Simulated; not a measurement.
# Heat capacity at 350 K and zero-point energy of rock-salt ZrB from three phonon edge frequencies

A plot of phonon branches often shows its band edges clearly when the full density of modes is not at hand. For a boride considered as a phase in a coating or a ceramic, one would still like its heat capacity and its zero-point energy, since both enter the free energy. Here both are estimated for ZrB from three edges. The first attempt at the heat capacity contains an error, which is found and corrected further on.

The best-known boride of zirconium is the diboride. The monoboride treated here has the rock-salt structure, and its standing as an equilibrium phase is doubtful. The starting structure for the calculation came from the Crystallography Open Database.

| quantity | symbol | value | unit | origin |
| --- | --- | --- | --- | --- |
| top of the acoustic branches | $\tilde\nu_a$ | 217.5 | cm⁻¹ | computed [1] |
| bottom of the optical branches | $\tilde\nu_1$ | 410.4 | cm⁻¹ | computed [1] |
| top of the optical branches | $\tilde\nu_2$ | 536.1 | cm⁻¹ | computed [1] |
| temperature | $T$ | 350 | K | chosen condition |
| highest second-lowest frequency over the computed wavevectors (about the top of the transverse acoustic branches) | $\tilde\nu_{TA}$ | 199.8 | cm⁻¹ | computed [1] |
| arithmetic mean frequency of the whole spectrum | $\langle\tilde\nu\rangle$ | 317.7 | cm⁻¹ | computed [1] |

[1] Computed: unnamed code, DFT PBEsol, scalar-relativistic, plane waves, PAW; PAW set soft_1.

Constants: $hc/k_B$ = 1.4388 K per cm⁻¹; $R$ = 8.3145 J/(mol K); 0.12398 meV per cm⁻¹.

The runs behind the computed values (settings):

| task | program | k mesh | q mesh or supercell | cutoff | occupations | volume an atom (Å³) | gap on the mesh (eV) |
| --- | --- | --- | --- | --- | --- | --- | --- |
| phonons by linear response | unnamed code | 16×16×16 | 4×4×4 | 420 eV | methfessel-paxton 0.2 eV | 14.372 | none |

## Two halves of the spectrum

A cell of two atoms has three acoustic and three optical branches. Each group therefore holds half the modes and contributes at most $3R/2$ to the heat capacity of a mole of atoms. A harmonic mode with reduced frequency $t=h\nu/k_BT$ contributes $k_B\,t^2e^t/(e^t-1)^2$.

For the acoustic half, the first approximation is a Debye spectrum: the density of modes grows as $\nu^2$ up to a single cut-off, the top of the acoustic branches. Averaging over this density gives

$$C_a=\frac{3R}{2}\,\frac{3I}{x_a^3},\qquad I=\int_0^{x_a}\frac{t^4e^t}{(e^t-1)^2}\,dt .$$

For the optical half, the second approximation puts all modes at one Einstein frequency:

$$C_o=\frac{3R}{2}\,\frac{x_E^2e^{x_E}}{(e^{x_E}-1)^2}.$$

The third approximation fixes that frequency. Two of the three optical branches are transverse. A rough rule from ionic crystals places them at the lower edge and the longitudinal branch at the upper one, so that $\tilde\nu_E=(2\tilde\nu_1+\tilde\nu_2)/3$.

## The acoustic part

The reduced cut-off is

$$x_a=\frac{hc}{k_B}\frac{\tilde\nu_a}{T}=\frac{1.4388\times217.5}{350}=0.8941 .$$

The integral is done by Simpson's rule with eight intervals. The integrand vanishes as $t^2$ at the origin.

Integrand t⁴eᵗ/(eᵗ − 1)² at 9 even points from 0 to the upper limit (arithmetic):

| t | integrand | Simpson weight |
| --- | --- | --- |
| 0 | 0 | 1 |
| 0.1118 | 0.01248 | 4 |
| 0.2235 | 0.04976 | 2 |
| 0.3353 | 0.1114 | 4 |
| 0.4471 | 0.1966 | 2 |
| 0.5588 | 0.3043 | 4 |
| 0.6706 | 0.4332 | 2 |
| 0.7823 | 0.5818 | 4 |
| 0.8941 | 0.7482 | 1 |

A third of the step, $x_a/24$, times the weighted sum of the integrand gives $I=0.2290$. Then

$$C_a=1.5\times8.3145\times\frac{3\times0.2290}{0.8941^3}=11.99\ \text{J/(mol K)} .$$

The high-temperature limit confirms this. For small $t$ a mode has $1-t^2/12$ of its classical heat capacity, and the Debye average of $t^2$ is $3x_a^2/5$. The acoustic part should thus fall short of $3R/2$ by a fraction $x_a^2/20$, about 4 %, as it does.

## The optical part, first attempt

The Einstein frequency is

$$\tilde\nu_E=\frac{2\times410.4+536.1}{3}=452.3\ \text{cm}^{-1}.$$

The quantum of an oscillator is $\hbar\omega$, so the wavenumber is multiplied by $\hbar c$ and divided by $k_BT$:

$$x_E=\frac{1.4388\times452.3}{350\times2\pi}=0.2959 ,$$

$$C_o=1.5\times8.3145\times\frac{0.2959^2\,e^{0.2959}}{(e^{0.2959}-1)^2}=12.38\ \text{J/(mol K)} .$$

Added to the acoustic part, this makes about 24 J/(mol K), close to the classical $3R$.

## The check and the correction

The result cannot be right. The heat capacity of a mode falls as its frequency rises, yet the optical half has come out larger than the acoustic half. The reduced frequencies show the same fault: $\tilde\nu_E$ is about twice $\tilde\nu_a$, but $x_E$ is smaller than $x_a$.

The error lies in the conversion. The constant $\hbar$ belongs with the angular frequency $\omega=2\pi c\tilde\nu$. A wavenumber in cm⁻¹ counts whole waves, and its energy is $E=hc\tilde\nu$. Using $\hbar c$ lost a factor of $2\pi$ and made every optical mode look classical. Corrected,

$$x_E=\frac{1.4388\times452.3}{350}=1.859 .$$

With $e^{1.859}=6.417$ and $(6.417-1)^2=29.35$,

$$C_o=1.5\times8.3145\times\frac{1.859^2\times6.417}{29.35}=9.425\ \text{J/(mol K)} ,$$

$$C_V=11.99+9.425=21.41\ \text{J/(mol K)} .$$

## Zero-point energy

Each atom has three modes, half of them acoustic. The mean frequency of a Debye spectrum is three quarters of its cut-off, and each mode holds half a quantum, so

$$Z=\frac32\,hc\left(\frac38\tilde\nu_a+\frac12\tilde\nu_E\right).$$

The bracket is $\tfrac38\times217.5+\tfrac12\times452.3=307.7$ cm⁻¹, which is also the mean frequency of the model spectrum. Hence

$$Z=1.5\times0.12398\times307.7=57.23\ \text{meV per atom}.$$

| step | symbol | value | unit |
| --- | --- | --- | --- |
| reduced acoustic cut-off | $x_a$ | 0.8941 | – |
| integral of t⁴eᵗ/(eᵗ − 1)² from 0 to the upper limit | $I$ | 0.2290 | – |
| acoustic heat capacity a mole of atoms | $C_a$ | 11.99 | J/(mol K) |
| Einstein frequency | $\tilde\nu_E$ | 452.3 | cm⁻¹ |
| reduced Einstein frequency | $x_E$ | 1.859 | – |
| optical heat capacity | $C_o$ | 9.425 | J/(mol K) |
| heat capacity | $C_V$ | 21.41 | J/(mol K) |
| zero-point energy an atom | $Z$ | 57.23 | meV |

| quantity | model | reference value | unit | model less reference |
| --- | --- | --- | --- | --- |
| heat capacity at 350 K, against the sum over the full harmonic spectrum | 21.41 | 21.25 (a) | J/(mol K) | +0.16 (+0.8 %) |
| zero-point energy an atom, against the sum over the full harmonic spectrum | 57.23 | 59.08 (a) | meV | −1.9 (−3.1 %) |

(a) Full calculation, as in [1].

## What the misses say

The reference sums over the full harmonic spectrum from the same PBEsol calculation as the edges. The comparison therefore tests the assumed shape of the spectrum, not the computed frequencies. The three edges give the heat capacity to within 1 % and the zero-point energy to about 3 %.

The zero-point energy is the sharper test, because it is proportional to the mean frequency. The full spectrum has a mean of 317.7 cm⁻¹, so the model lies about 10 cm⁻¹ too low. Since each half carries half the weight, the means of the two halves must together be about 20 cm⁻¹ too low. Frequencies that are too low also explain the sign of the heat-capacity miss.

One cause is the optical rule. The electronic calculation finds no band gap, and in a metal the electrons screen the long-range field that separates longitudinal from transverse modes in an ionic crystal. The ionic basis of the rule is thus missing here. In the full calculation the three optical branches meet at the zone centre well above the lower edge, and the mean of the optical half lies roughly 10 cm⁻¹ above $\tilde\nu_E$. Placing $\tilde\nu_E$ midway between the edges would raise it by a sixth of the optical band width, about 20 cm⁻¹. That would close the gap in $Z$, but only by putting the optical half too high to make up for an acoustic half that is too low.

The other cause is the acoustic shape, where two errors oppose each other. Real branches flatten towards the zone boundary and crowd modes near their tops, which raises the mean above the Debye value. Against this, the transverse branches end near 199.8 cm⁻¹, somewhat below the common cut-off. Giving them their own Debye cut-off would lower the mean of the whole spectrum by about 4 cm⁻¹. The single cut-off therefore hides part of the error made by neglecting the flattening.

The heat capacity responds differently to the two causes. Differentiating $\ln C_o$ gives

$$\frac{d\ln C_o}{d\ln x_E}=2+x_E-\frac{2x_Ee^{x_E}}{e^{x_E}-1}\approx-0.55 .$$

If the optical half carried the whole 20 cm⁻¹, the correction would lower $C_V$ by about 0.2 J/(mol K). If the acoustic half carried it, its 4 % shortfall would grow by about a quarter, lowering $C_V$ by about 0.1 J/(mol K). The actual excess, 0.16 J/(mol K), lies between. This fits the full calculation, in which the acoustic mean, like the optical one, lies roughly 10 cm⁻¹ above the model.

The agreement does not extend to low temperature. There the heat capacity of the lattice depends on the sound velocities, which the band edges do not determine. A measured heat capacity would also contain the contribution of the conduction electrons and the effects of thermal expansion and anharmonicity, which are absent from both the estimate and the reference.

Wall times in the study that this comes from, which may hold more runs than are used here (PBEsol, ZrB, 2 atoms, cutoff 420 eV), all on 4 threads of Arm Neoverse V2, shared host:

| run | k-mesh | q-mesh | wall time |
| --- | --- | --- | --- |
| cell relaxation | 14×14×14 | – | 2.2 s |
| cell relaxation | 16×16×16 | – | 1.5 s |
| DFPT phonons | 16×16×16 | 4×4×4 | 3.1 min |
